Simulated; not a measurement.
# The ZnS/CdS superlattice along [001]: levels across the interface, part 2 of 3

Wanted: how the levels line up in the ZnS/CdS superlattice along [001]. Spin–orbit coupling is left out of the bands throughout.

DFT, LDA, plane-wave PAW, scalar-relativistic; PAW set soft_1.

So far: The structure; Relaxing the atoms.

**3. Bands by layer**

The main run: states along the in-plane path, weighed by the side they lie on, with the projected DOS and the planar potential.

File input.yaml:

```yaml
crystal:
  lattice:
    - [3.9728794501, 0.0, 0.0]
    - [0.0, 3.9728794501, 0.0]
    - [0.0, 0.0, 21.6731927524]
  atoms:
    - { symbol: Zn, position: [0.0, 0.0, -0.0014464303] }
    - { symbol: S, position: [0.5, 0.0, 0.054864297] }
    - { symbol: Zn, position: [0.5, 0.5, 0.1111551753] }
    - { symbol: S, position: [0.0, 0.5, 0.1674633982] }
    - { symbol: Zn, position: [0.0, 0.0, 0.2237709091] }
    - { symbol: S, position: [0.5, 0.0, 0.2800583765] }
    - { symbol: Zn, position: [0.5, 0.5, 0.3363589442] }
    - { symbol: S, position: [0.0, 0.5, 0.3922695907] }
    - { symbol: Cd, position: [0.0, 0.0, 0.4612549803] }
    - { symbol: S, position: [0.5, 0.0, 0.5299864057] }
    - { symbol: Cd, position: [0.5, 0.5, 0.598717212] }
    - { symbol: S, position: [0.0, 0.5, 0.6674533504] }
    - { symbol: Cd, position: [0.0, 0.0, 0.7361858063] }
    - { symbol: S, position: [0.5, 0.0, 0.804921998] }
    - { symbol: Cd, position: [0.5, 0.5, 0.87365296] }
    - { symbol: S, position: [0.0, 0.5, 0.9426424511] }
kpoints:
  mp_grid: { grid: [6, 6, 2] }
scf:
  occupations: { method: fermi_dirac, width: 0.02 }
  n_extra_bands: 18
hamiltonian:
  xc: lda
  pseudopotentials: { kind: paw, paw: { folder: soft_1 }, xc_functional: pbe }
output:
  forces: true
  stress: true
  write_potential: true
  volumetric_format: []
  dos:
    projected: true
    de: 0.05
    e_range: [-30, 12]
    nscf_kmesh: { grid: [10, 10, 2] }
    method: { smearing: { sigma: 0.1, scheme: gaussian } }
  eigenstates:
    kpoints:
      - [0.5, 0.5, 0.0]
      - [0.46428571, 0.46428571, 0.0]
      - [0.42857143, 0.42857143, 0.0]
      - [0.39285714, 0.39285714, 0.0]
      - [0.35714286, 0.35714286, 0.0]
      - [0.32142857, 0.32142857, 0.0]
      # [... 26 more points ...]
      - [0.5, 0.4, 0.0]
      - [0.5, 0.45, 0.0]
    e_range: [-8.0, 6.0]
    unfold:
      supercell_matrix: [[1, 0, 0], [0, 1, 0], [0, 0, 1]]
      layers: { axis: 3, edges: [0.11247, 0.28996, 0.60245, 0.78996] }
```

Launch:

```
$ dft run input.yaml --threads 4 --pin off --max-ram 11264MiB --backend cpu --events-out ev --progress --plain --runs-dir out
```

Numbers of over 12 decimals in the logs are rounded to 6 here.

The log of the run:

```text
Warning: the atoms were moved onto the symmetric positions of the space group found under crystal.symmetry.tolerance 1.0e-5 (fractional; no operation is sought that the atoms, as they stand in a round, miss by more than twice it, and no atom is moved by as much as it), and the run uses the moved positions. Before a round's move an operation carried an atom to 2.84e-4 Å from where it should land, the largest such dist [...]
[...]
Crystal: 16 atoms, lattice volume = 342.085 Å³
Basis set: ecut = 420 eV, 6713 PW (Γ)
Bands: 106, of which v1, the nominal top of the filled ones, is band 88 counted from 1 (87 counted from 0)
Symmetry: 8 space group operations
[...]
k-points: 20 of 72
[...]
SCF iter   1: F=—  HF=-52424.956241 eV  |F-HF|=—  |Δ(HF+E_count)|=         —  Δρ=2.89e-2  dr2=2.33e0  ethr=3.10e-3  ⟨swp⟩=6.8  Hψ=8984  notcnv=0  defer=59
[...]
SCF iter  10: F=-52424.233113 eV  HF=-52424.233113 eV  |F-HF|=2.41e-9  |Δ(HF+E_count)|=   1.13e-7  Δρ=4.18e-6  dr2=4.76e-8  ethr=5.68e-11  ⟨swp⟩=17.8  Hψ=18873  notcnv=0
SCF 1 converged in 10 iterations: F = -52424.233113 eV  dr2 = 4.76e-8
[...]
NSCF: frozen V_eff on 42 k-points
[...]
SCF converged after 10 iterations
Free energy (F): -52424.233113 eV
[...]
Internal energy: -52424.233113 eV  (E = F + TS)
E sigma→0 (E₀):  -52424.233113 eV
Fermi energy:    7.362168 eV
[...]
--- Forces (eV/Å), atoms counted from 1 ---
  atom   1  Zn     0.00000000     0.00000000    -0.00164040
  atom   2  S     -0.00000000     0.00000000     0.00243368
  atom   3  Zn     0.00000000     0.00000000    -0.00049805
  atom   4  S     -0.00000000    -0.00000000     0.00000000
  atom   5  Zn     0.00000000    -0.00000000     0.00049805
  atom   6  S     -0.00000000     0.00000000    -0.00243368
  atom   7  Zn     0.00000000    -0.00000000     0.00164040
  atom   8  S     -0.00000000     0.00000000    -0.00086666
  atom   9  Cd     0.00000000    -0.00000000     0.00126769
  atom  10  S     -0.00000000    -0.00000000    -0.00088154
  atom  11  Cd     0.00000000    -0.00000000     0.00033332
  atom  12  S     -0.00000000     0.00000000     0.00000000
  atom  13  Cd     0.00000000    -0.00000000    -0.00033332
  atom  14  S     -0.00000000    -0.00000000     0.00088154
  atom  15  Cd     0.00000000    -0.00000000    -0.00126769
  atom  16  S     -0.00000000     0.00000000     0.00086666
  max |Σ_I F_I| component: 5.73e-17 eV/Å
--- Stress (GPa, compression-positive) ---
       -1.562886       0.000000       0.000000
        0.000000      -1.562886       0.000000
        0.000000       0.000000      -0.002730
  P = ⅓ Tr σ = -1.0428 GPa (-10.428 kbar)
--- Band table (eV; the first three rows and the last of 20) ---
  k-point 0: bands = [... 84 lower, 6.2911, 6.6940, 6.6940, 6.7073, 8.0015, 9.2485, 9.3383, 9.6454, ... 14 higher]
  k-point 1: bands = [... 84 lower, 6.4722, 6.4722, 6.6475, 6.6475, 8.3056, 8.6776, 9.5941, 9.7061, ... 14 higher]
  k-point 2: bands = [... 84 lower, 6.2654, 6.4024, 6.5333, 6.6095, 8.9189, 9.4511, 9.7376, 9.9063, ... 14 higher]
  k-point 19: bands = [... 84 lower, 4.4690, 4.5003, 4.6695, 4.6695, 10.1109, 10.1174, 10.2579, 10.2795, ... 14 higher]
```

Run time: 53 s. Hardware: 4 threads of Intel Xeon 6975P-C (Granite Rapids), shared host; peak memory 1.7 GiB; 3.5 min of CPU time.

This step gave:

| Property | Result |
| --- | --- |
| free energy | -52424.2331 eV |
| symmetry operations | 8 |
| pressure | -1.043 GPa |
| gap on the k-mesh | 1.294 eV |
| zero of energy | valence-band maximum |
| share of occupied states in no projected shell | 0.0113 of the occupied states in the window |

A(k,E), total over k along the path and E. Zero: valence-band maximum.

Ten even steps from '0' (0.2 eV⁻¹) to '9' (20.7 eV⁻¹), each cell a mean:
```
21111112221111111112222222332221112
11222223322100000111000000012223211
22223332232111111110000000112321122
33332211112222222211111111122333333
11110000111122222122211222210001111
00000000000112221111111111000000000
00000000000000000000000000000000000
00000000000000000000000000000000000
00000000000000000000000000000000000
00000000000000000000000000000000000
00000000011223333222110000000000000
00000012333322222223344433310000000
00012433222233333332223444444321000
34553221233322222322222111233445543
65432223232222222222110011112333456
11122222211110001111111000000011111
11112211111111111111011111111111111
22222222111100000111221222222222222
22221110000000000000112211111222222
33322222211111111111222222222222333
99999999888888888888899999999999999
44444444444444444444433444444444444
```
Columns: k along the path (Å⁻¹) from 0 to 2.70; rows upwards: E (eV) from -7.04 to 6.11.

A(k,E), ZnS middle over k along the path and E. Zero: valence-band maximum.

Values in eV⁻¹, 12 rows by 16 columns, each cell a mean:
```
1.05 1.05 0.88 1.22 0.84 0.49 0.40 0.44 0.70 0.56 0.36 0.54 1.15 1.18 1.27 1.05
1.04 0.97 1.12 1.25 1.42 0.90 0.78 0.79 0.55 0.20 0.32 0.39 0.85 1.16 0.88 1.04
0.36 0.31 0.16 0.13 0.52 1.14 1.03 1.10 1.09 1.04 0.84 0.76 0.45 0.17 0.32 0.36
0.05 0.04 0.04 0.04 0.07 0.26 0.48 0.37 0.17 0.12 0.17 0.17 0.05 0.04 0.04 0.05
0.03 0.03 0.04 0.04 0.06 0.09 0.16 0.12 0.07 0.06 0.05 0.05 0.04 0.04 0.03 0.03
0.05 0.05 0.07 0.16 0.47 0.62 0.70 0.68 0.59 0.30 0.16 0.14 0.10 0.06 0.05 0.04
0.13 0.25 0.86 1.10 0.95 1.08 1.23 1.13 1.08 1.37 1.68 1.78 1.14 0.77 0.24 0.13
1.75 1.66 1.05 0.87 1.10 1.17 1.26 1.23 1.23 1.03 0.84 0.80 1.42 1.47 1.65 1.74
0.92 0.89 1.03 1.20 1.09 0.95 0.79 0.83 0.68 0.58 0.34 0.21 0.23 0.55 0.88 0.93
0.56 0.92 1.07 0.93 0.70 0.51 0.36 0.48 0.74 0.82 0.75 0.83 0.88 1.00 0.92 0.56
2.74 2.25 1.78 1.48 1.35 1.28 1.25 1.27 1.35 1.61 1.91 1.88 1.95 2.03 2.29 2.74
4.29 4.41 4.57 4.68 4.72 4.76 4.77 4.76 4.73 4.70 4.76 4.80 4.71 4.55 4.39 4.29
```
Columns: k along the path (Å⁻¹) from 0 to 2.70; rows upwards: E (eV) from -7.04 to 6.11.

A(k,E), CdS middle over k along the path and E. Zero: valence-band maximum.

Values in eV⁻¹, 12 rows by 16 columns, each cell a mean:
```
0.43 0.55 0.69 1.02 1.02 0.62 0.46 0.57 0.94 0.85 0.64 0.58 0.91 0.79 0.64 0.43
1.33 1.24 1.29 0.82 0.70 0.79 0.72 0.70 0.46 0.37 0.31 0.29 0.54 1.05 1.14 1.33
0.60 0.58 0.37 0.45 0.42 0.48 0.57 0.54 0.44 0.55 0.65 0.68 0.66 0.52 0.63 0.60
0.07 0.05 0.04 0.05 0.20 0.36 0.31 0.35 0.38 0.22 0.16 0.16 0.06 0.04 0.05 0.07
0.03 0.03 0.03 0.04 0.05 0.12 0.27 0.18 0.07 0.05 0.05 0.05 0.04 0.03 0.03 0.03
0.04 0.04 0.05 0.10 0.30 0.67 0.84 0.78 0.58 0.41 0.26 0.18 0.09 0.05 0.04 0.04
0.11 0.20 0.67 1.02 1.08 1.06 1.17 1.10 1.17 1.32 1.36 1.46 1.33 0.63 0.18 0.11
1.90 1.71 1.31 1.18 1.21 0.99 0.83 0.87 0.82 0.55 0.58 0.63 0.85 1.52 1.83 1.91
0.44 0.64 0.78 0.64 0.47 0.37 0.29 0.35 0.47 0.56 0.37 0.22 0.22 0.28 0.43 0.43
1.02 0.92 0.69 0.55 0.41 0.38 0.33 0.36 0.44 0.64 0.86 0.95 0.97 1.01 1.02 1.02
0.12 0.10 0.09 0.08 0.06 0.06 0.05 0.06 0.06 0.10 0.17 0.19 0.17 0.13 0.11 0.12
1.14 1.02 0.80 0.54 0.37 0.27 0.21 0.24 0.31 0.42 0.63 0.74 0.84 0.99 1.05 1.16
```
Columns: k along the path (Å⁻¹) from 0 to 2.70; rows upwards: E (eV) from -7.04 to 6.11.

Peaks of A(k,E) at the labelled points: for each region the eleven nearest the zero at most, each over 6 % of that point's highest, less those above the energy where the solved bands run out; weight and spread sum the levels within three half widths or 0.3 eV, so near peaks share levels. Peaks of the spectral function, the first 40 of 90 rows:

| point | weight on | E (eV) | A (1/eV) | weight near the peak | rms spread of levels (eV) |
| --- | --- | --- | --- | --- | --- |
| M | total | -6.19 | 22.79 | 20 | 0.234 |
| M | total | -5.05 | 9.492 | 4 | 0.027 |
| M | total | -4.15 | 9.253 | 4 | 0.003 |
| M | total | -2.39 | 18.8 | 14 | 0.196 |
| M | total | 3.23 | 4.734 | 2 | 0.002 |
| M | total | 4.13 | 12.88 | 6 | 0.029 |
| M | total | 4.75 | 6.472 | 4 | 0.119 |
| M | total | 4.95 | 6.29 | 4 | 0.119 |
| M | total | 5.63 | 5.158 | 4 | 0.185 |
| M | total | 5.99 | 5.142 | 4 | 0.185 |
| M | ZnS middle | -6.19 | 8.3 | 7.379 | 0.251 |
| M | ZnS middle | -5.03 | 3.603 | 1.575 | 0.021 |
| M | ZnS middle | -2.69 | 2.677 | 2.176 | 0.185 |
| M | ZnS middle | -2.07 | 2.269 | 1.711 | 0.184 |
| M | ZnS middle | 3.23 | 0.607 | 0.248 | 0.002 |
| M | ZnS middle | 4.15 | 1.944 | 0.9 | 0.028 |
| M | ZnS middle | 4.97 | 1.457 | 0.71 | 0.094 |
| M | ZnS middle | 5.63 | 1.392 | 1.17 | 0.186 |
| M | ZnS middle | 5.99 | 1.542 | 1.17 | 0.186 |
| M | CdS middle | -6.77 | 3.044 | 1.442 | 0.039 |
| M | CdS middle | -4.15 | 2.843 | 1.318 | 0.002 |
| M | CdS middle | -2.39 | 4.525 | 2.643 | 0.121 |
| M | CdS middle | 3.23 | 1.118 | 0.483 | 0.002 |
| M | CdS middle | 4.13 | 2.71 | 1.25 | 0.023 |
| M | CdS middle | 4.75 | 1.444 | 0.724 | 0.103 |
| M | CdS middle | 5.63 | 0.61 | 0.376 | 0.181 |
| M | CdS middle | 5.99 | 0.413 | 0.376 | 0.181 |
| Γ | total | -2.57 | 8.164 | 6 | 0.185 |
| Γ | total | -2.23 | 6.66 | 8 | 0.312 |
| Γ | total | -1.85 | 6.214 | 4 | 0.184 |
| Γ | total | -1.23 | 10.55 | 6 | 0.095 |
| Γ | total | -0.47 | 9.006 | 4 | 0.049 |
| Γ | total | -0.03 | 7.582 | 5 | 0.2 |
| Γ | total | 1.29 | 2.521 | 1 | 0 |
| Γ | total | 2.59 | 4.881 | 4 | 0.196 |
| Γ | total | 2.97 | 5.413 | 6 | 0.338 |
| Γ | total | 3.41 | 5.667 | 4 | 0.251 |
| Γ | total | 3.69 | 4.125 | 5 | 0.319 |
| Γ | ZnS middle | -6.09 | 6.625 | 4.789 | 0.183 |
| Γ | ZnS middle | -3.73 | 1.025 | 0.423 | 0.019 |

The DOS has structure finer than the step of the table below, so its rows give means over 0.5 eV, whole bins alone (the curve runs from -14.9 to 5.89 eV). Peaks (eV: height): total -7.71: 59.6, -7.41: 65.8, -6.41: 59.1, -6.11: 70.4; S 3p -7.81: 4.33, -6.51: 4.91, -4.31: 7.21, -1.61: 14.7; Zn 3d -6.41: 53.7, -6.11: 68.1; Cd 4d -7.71: 54.8, -7.41: 64.0; S 3s -12.11: 30.4.

* holds the states left over by the projection beside any projected weight of its own, shared among the starred shells. DOS against E, zero at the valence-band maximum; means over each step; 7 of 9 lines; values in states/eV/cell:

| E (eV) | total | S 3p | Zn 3d | Cd 4d | S 3s | Cd 5s | Zn 4s |
| --- | --- | --- | --- | --- | --- | --- | --- |
| -14.0 | 0 | 0 | 0 | 0 | 0 | 0 | 0 |
| -13.5 | 0.0532 | 1.8e-4 | 1.9e-4 | 8.1e-5 | 0.0338 | 8.9e-4 | 0.0178 |
| -13.0 | 1.96 | 0.0142 | 0.0206 | 0.00829 | 1.33 | 0.0704 | 0.502 |
| -12.5 | 11.5 | 0.0623 | 0.228 | 0.374 | 9.03 | 0.894 | 0.914 |
| -12.0 | 18.4 | 0.0447 | 0.543 | 1.04 | 15.7 | 0.570 | 0.367 |
| -11.5 | 0.0690 | 1.8e-4 | 0.00477 | 0.00127 | 0.0614 | 6.1e-4 | 4.1e-4 |
| -11.0 | 0 | 0 | 0 | 0 | 0 | 0 | 0 |
| -10.5 | 0 | 0 | 0 | 0 | 0 | 0 | 0 |
| -10.0 | 0 | 0 | 0 | 0 | 0 | 0 | 0 |
| -9.5 | 0 | 0 | 0 | 0 | 0 | 0 | 0 |
| -9.0 | 0 | 0 | 0 | 0 | 0 | 0 | 0 |
| -8.5 | 2.6e-4 | 2.4e-5 | 0 | 2.3e-4 | 0 | 0 | 0 |
| -8.0 | 19.1 | 1.43 | 0.0401 | 17.5 | 0.0179 | 0.0712 | 0.0142 |
| -7.5 | 49.9 | 1.70 | 0.329 | 47.3 | 0.201 | 0.199 | 0.0707 |
| -7.0 | 10.6 | 0.302 | 0.459 | 9.04 | 0.581 | 0.182 | 0.0278 |
| -6.5 | 40.4 | 3.01 | 35.9 | 0.838 | 0.114 | 0.0349 | 0.419 |
| -6.0 | 38.7 | 0.784 | 36.7 | 0.352 | 0.411 | 0.0752 | 0.269 |
| -5.5 | 1.44 | 0.160 | 1.13 | 0.0171 | 0.0709 | 0.0121 | 0.0479 |
| -5.0 | 5.51 | 3.36 | 0.584 | 0.0716 | 0.150 | 0.149 | 1.13 |
| -4.5 | 9.39 | 5.71 | 0.744 | 0.181 | 0.335 | 1.29 | 1.01 |
| -4.0 | 7.81 | 4.66 | 0.479 | 0.323 | 0.417 | 1.43 | 0.383 |
| -3.5 | 3.90 | 2.39 | 0.268 | 0.206 | 0.334 | 0.424 | 0.196 |
| -3.0 | 7.50 | 5.92 | 0.406 | 0.217 | 0.248 | 0.247 | 0.166 |
| -2.5 | 11.6 | 9.64 | 0.423 | 0.379 | 0.230 | 0.236 | 0.165 |
| -2.0 | 13.8 | 11.9 | 0.420 | 0.451 | 0.156 | 0.166 | 0.110 |
| -1.5 | 14.7 | 12.8 | 0.444 | 0.519 | 0.113 | 0.111 | 0.0760 |
| -1.0 | 12.9 | 11.4 | 0.364 | 0.525 | 0.0723 | 0.0669 | 0.0436 |
| -0.5 | 7.28 | 6.47 | 0.215 | 0.319 | 0.0293 | 0.0234 | 0.0171 |
| 0.0 | 1.44 | 1.29 | 0.0457 | 0.0665 | 0.00293 | 0.00181 | 0.00178 |
| 0.5 | 9.7e-4 | 8.8e-4 | 0 | 0 | 0 | 0 | 0 |
| 1.0 | 0.00673 | 2.6e-4 | 0 | 0 | 0.00227 | 0.00300 | 0.00113 |
| 1.5 | 0.0798 | 0.0144 | 2.1e-4 | 2.9e-4 | 0.0206 | 0.0360 | 0.00690 |
| 2.0 | 0.314 | 0.0696 | 5.3e-4 | 0.00157 | 0.0712 | 0.133 | 0.0297 |
| 2.5 | 0.805 | 0.182 | 9.1e-4 | 0.00234 | 0.147 | 0.320 | 0.0931 |
| 3.0 | 3.28 | 0.612 | 0.00418 | 0.00450 | 0.356 | 0.985 | 0.514 |
| 3.5 | 7.38 | 1.21 | 0.0120 | 0.0106 | 0.501 | 1.32 | 1.35 |
| 4.0 | 10.2 | 1.69 | 0.0143 | 0.0179 | 0.438 | 1.99 | 1.38 |
| 4.5 | 9.66 | 1.74 | 0.0138 | 0.0164 | 0.280 | 1.54 | 1.56 |
| 5.0 | 8.15 | 1.38 | 0.0111 | 0.0122 | 0.105 | 0.967 | 1.11 |
| 5.5 | 10.3 | 1.23 | 0.00930 | 0.0146 | 0.0601 | 0.767 | 0.829 |

This run's widths, added to any smearing of the DOS itself: Gaussian 0.1 eV, Lorentzian 0.05 eV plus 0.05 an eV of depth. Table of intensity by binding energy, zero at the valence-band maximum; values in % of the maximum within 13 eV:

```csv
binding energy (eV),21.2 eV,60 eV,1486.7 eV,5414.7 eV
-1,0.978,0.197,0.226,0.239
0,11.5,0.874,0.941,0.844
1,85.1,5.20,5.59,5.10
2,86.6,5.18,5.79,5.91
3,44.3,3.24,3.99,5.17
4,35.4,3.76,5.31,9.95
5,26.6,4.19,5.61,7.40
6,39.3,28.7,37.9,19.9
7,36.0,41.0,42.8,41.4
8,41.4,48.1,48.2,48.2
9,3.79,4.22,4.45,4.75
10,1.43,1.63,1.99,2.83
11,-,1.33,2.39,5.33
12,-,6.07,15.8,43.8
13,-,1.84,4.93,14.1
14,-,0.509,1.07,2.69
```

Maxima picked by a test of local sharpness, so broad peaks and shoulders can be missing; peaks within 0.45 eV of a curve's cut are left out. Valence peaks, by row:

```
photon energy (eV)  binding energy (eV)  height (% of the maximum within 13 eV)  main shell  its share (%)
              21.2                7.586                                   80.39       Cd 4d          83.11
              21.2                6.386                                    55.1       Zn 3d          58.15
              21.2                4.286                                   44.12        S 3p          94.52
              21.2                1.636                                     100        S 3p          97.58
              21.2                1.186                                   91.76        S 3p          97.57
                60                12.19                                   6.831        S 3s          62.37
                60                7.536                                     100       Cd 4d          98.13
                60                6.286                                   36.33       Zn 3d          79.55
                60                1.636                                   5.936        S 3p          59.86
              1487                12.19                                   18.05        S 3s           82.4
              1487                7.536                                     100       Cd 4d          97.25
              1487                6.236                                   47.42       Zn 3d          84.52
              1487                4.286                                   6.238        S 3p          24.72
              1487                1.636                                   6.549        S 3p          55.08
              5415                12.19                                   50.67        S 3s          89.11
              5415                7.536                                     100       Cd 4d          97.12
              5415                4.286                                   12.09       Cd 5s          43.99
              5415                2.436                                   6.194        S 3p          28.91
              5415                1.686                                   6.461        S 3p          38.28
```

The planar mean, electrostatic potential oscillates, so the rows of the table below give means over windows of 1.52 Å about each position, cut where the curve ends. Its maxima inside the range that stand out by 2 % of the span (Å: eV): 0.7: -2.81, 1.7: -2.81, 3.2: -2.81, 4.2: -2.81, 5.5: -2.82, 6.6: -2.81, 9.2: -0.986, 10.7: -0.957, 12.3: -0.952, 13.7: -0.942, 15.2: -0.967, 16.6: -0.990, 18.2: -0.943, 19.7: -0.984. Its minima: 1.2: -3.02, 2.5: -4.63, 3.6: -3.02, 4.9: -4.61, 6.1: -3.02, 7.2: -4.60, 10.0: -2.69, 11.4: -2.46, 13.0: -2.67, 14.4: -2.47, 15.9: -2.64, 17.5: -2.47, 18.9: -2.69.

From the valence-band maximum. Table of planar mean, electrostatic potential by z; means over each step:

z (Å), planar mean, electrostatic potential (eV) and a bar from the least value:
```
     0.76      -3.20 ######
     2.28      -3.56 
     3.80      -2.95 ##########
     5.32      -3.49 #
     6.84      -3.50 #
     8.36      -2.60 ################
     9.88      -1.84 ##############################
    11.40      -1.81 ##############################
    12.92      -1.81 ##############################
    14.44      -1.81 ##############################
    15.96      -1.81 ##############################
    17.48      -1.81 ##############################
    19.00      -1.83 ##############################
    20.52      -2.52 ##################
```

The intensity has structure finer than the step of the table below, so its rows give means over 1 eV, whole bins alone (the curve runs from -14.9 to 1.39 eV). Peaks (eV: height): Zn L-alpha -6.2: 99.7; S K-beta -1.6: 100.0; S K-beta, E along x -1.6: 99.9; S K-beta, E along y -1.6: 99.9; S K-beta, E along z -1.6: 100.

Shapes are the site's partial DOS without matrix elements, which overweights lines from ligand s bands. Intensity against emission energy less the core level's binding energy, zero at the valence-band maximum; means over each step; values in % of the unpolarised maximum:

```csv
emission energy less the core level's binding energy (eV),Zn L-alpha,S K-beta,"S K-beta, E along x","S K-beta, E along y","S K-beta, E along z","S L2,3"
-14,0.595,0.469,0.471,0.471,0.466,5.48
-13,1.04,0.694,0.694,0.694,0.694,32.0
-12,1.63,0.899,0.896,0.896,0.906,72.4
-11,1.53,1.01,1.02,1.02,1.01,11.5
-10,2.14,1.49,1.50,1.50,1.47,3.11
-9,3.91,3.01,3.01,3.01,3.01,1.54
-8,10.0,9.54,9.48,9.48,9.65,1.59
-7,44.9,13.1,13.6,13.6,12.0,3.80
-6,79.7,15.3,16.0,16.0,13.8,2.92
-5,21.0,28.4,29.3,29.3,26.8,2.20
-4,7.69,40.4,40.3,40.3,40.5,3.87
-3,4.42,56.8,57.0,57.0,56.5,2.92
-2,3.39,92.7,92.7,92.7,92.6,1.93
-1,2.48,84.5,83.1,83.1,87.5,0.886
0,1.25,29.0,28.0,28.0,30.9,0.224
```

Window up to 5.9 eV. Shell moments, by row:

```csv
element,shell,occupied states an atom,centre of occupied part (eV),rms width of occupied part (eV),centre up to the window's top (eV),rms width up to the window's top (eV)
Zn,4s,0.7435,-7.018,3.808,-0.7716,6.234
Zn,3d,9.978,-6.139,1.037,-6.129,1.083
S,3s,1.853,-11.35,2.533,-10.4,4.413
S,3p,5.189,-2.673,1.873,-2.011,2.736
Cd,5s,0.7823,-6.183,3.716,-0.3545,5.682
Cd,5p*,0.2209,-2.599,1.989,4.031,2.513
Cd,4d,9.972,-7.384,1.293,-7.371,1.351
Zn,4p*,0.2042,-2.516,1.773,4.093,2.405
```

(Part 2 of 3 ends here.)

[Logs are printed without paths, hosts, clocks, repeated set-up lines and the standing remarks that a program may print on its own settings, such as how far it seeks lower states.]

[Hosts, paths, dates, database ids (printed as entryN), source tags and the programs' standing remarks are cut or masked in the printed files.]

[Maps of the electrostatic potential energy from the program leave out the sawtooth potential of an applied field or a dipole correction, so their vacuum need not be flat; work functions include it.]
